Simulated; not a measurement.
## GaSb (F-43m): mode 4 against volume, fitted and tested on a withheld row

The database entry behind the starting cell differs from later determinations by our own check (about 0.4 % long), so it need not match the best structure at ambient conditions.

System: GaSb (F-43m), 1 Ga and 1 Sb in the cell. From the study “GaSb (F-43m): zone-centre modes under pressure”.

Method: DFT PBEsol, scalar-relativistic, plane waves, PAW; PAW set soft_1. Settings shared by all rows: cutoff 420 eV, 12×12×12 k-mesh, Gaussian occupations. These are harmonic frequencies at zero temperature: anharmonic shifts, linewidths and thermal expansion are left out. Spin-orbit coupling is left out, which can matter for the heavy elements here. The PAW files were made for PBE; the program adapts parts of them to the functional of the run, but their partial waves stay those of PBE, an approximation that was not tested in this session. Only the zone centre was solved, so an instability at another wavevector cannot show here. The k mesh is shifted off Γ, so the gap on the mesh misses a band edge that lies there. The shift also lowers the symmetry that the program can use, which splits degenerate modes slightly; labels are left out.

Each mode is tracked from rest by its pattern, and modes that stay within 0.3 cm⁻¹ of each other stand once; shape and atoms are relaxed in each cell where symmetry leaves them free; all runs use 12×12×12 k points and Gaussian smearing of 0.015 eV.

The table, with one value held back:

| volume (Å³/atom) | mode 4 (cm⁻¹) |
| --- | --- |
| 25.681 | ? |
| 26.252 | 244.19 |
| 26.822 | 237.92 |
| 27.393 | 231.89 |
| 27.964 | 226.08 |
| 28.249 | 223.24 |
| 28.535 | 220.48 |
| 29.105 | 215.05 |
| 29.676 | 209.77 |
| 30.247 | 204.64 |

Fit the rows given and predict the mode 4 at volume = 25.681 Å³/atom.

**Law.** A mode obeys ln ω = const − γ ln V where its Grüneisen parameter γ is constant; over this range γ drifts, so a cubic in u = ln(V/28.249) is fitted. In symbols, ln ω = c0 + c1 u + c2 u² + c3 u³, with mode 4 in cm⁻¹.

**Fit.** Least squares on 9 rows gives c0 = 5.40832, c1 = -1.2432, c2 = -0.36875 and c3 = -1.0702.

| volume (Å³/atom) | ln ω | computed | fit | computed − fit |
| --- | --- | --- | --- | --- |
| 26.252 | 5.4979 | 244.19 | 244.180 | 0.010 |
| 26.822 | 5.4719 | 237.92 | 237.917 | 0.003 |
| 27.393 | 5.4463 | 231.89 | 231.888 | 0.002 |
| 27.964 | 5.4209 | 226.08 | 226.080 | 0.000 |
| 28.249 | 5.4082 | 223.24 | 223.256 | -0.016 |
| 28.535 | 5.3958 | 220.48 | 220.469 | 0.011 |
| 29.105 | 5.3709 | 215.05 | 215.046 | 0.004 |
| 29.676 | 5.3460 | 209.77 | 209.774 | -0.004 |
| 30.247 | 5.3213 | 204.64 | 204.649 | -0.009 |

At u = 0 the slope gives γ = −c1 = 1.24, and γ changes by −2 c2 = 0.738 per unit of ln V.

**Prediction.** At volume = 25.681 Å³/atom, the fit gives ln ω = 5.5244, so the law predicts 250.731 cm⁻¹. The computed value is 250.70 cm⁻¹, 0.031 below the prediction (under 0.1 % of it). The row lies beyond the fitted rows, so this is an extrapolation.

Measured cost of this study's runs, whether or not they are used above (PBEsol, GaSb, 2 atoms, k-mesh 12×12×12, cutoff 420 eV), all on 4 threads of Intel Xeon at 2.60GHz (Ice Lake), shared host:

| run | runs | wall time |
| --- | --- | --- |
| cell relaxation | 11 | 6.7 to 13 s each |
| DFPT phonons | 10 | 26 to 30 s each |

[Hosts, paths, dates, database ids (printed as entryN), source tags and the programs' standing remarks are cut or masked in the printed files.]
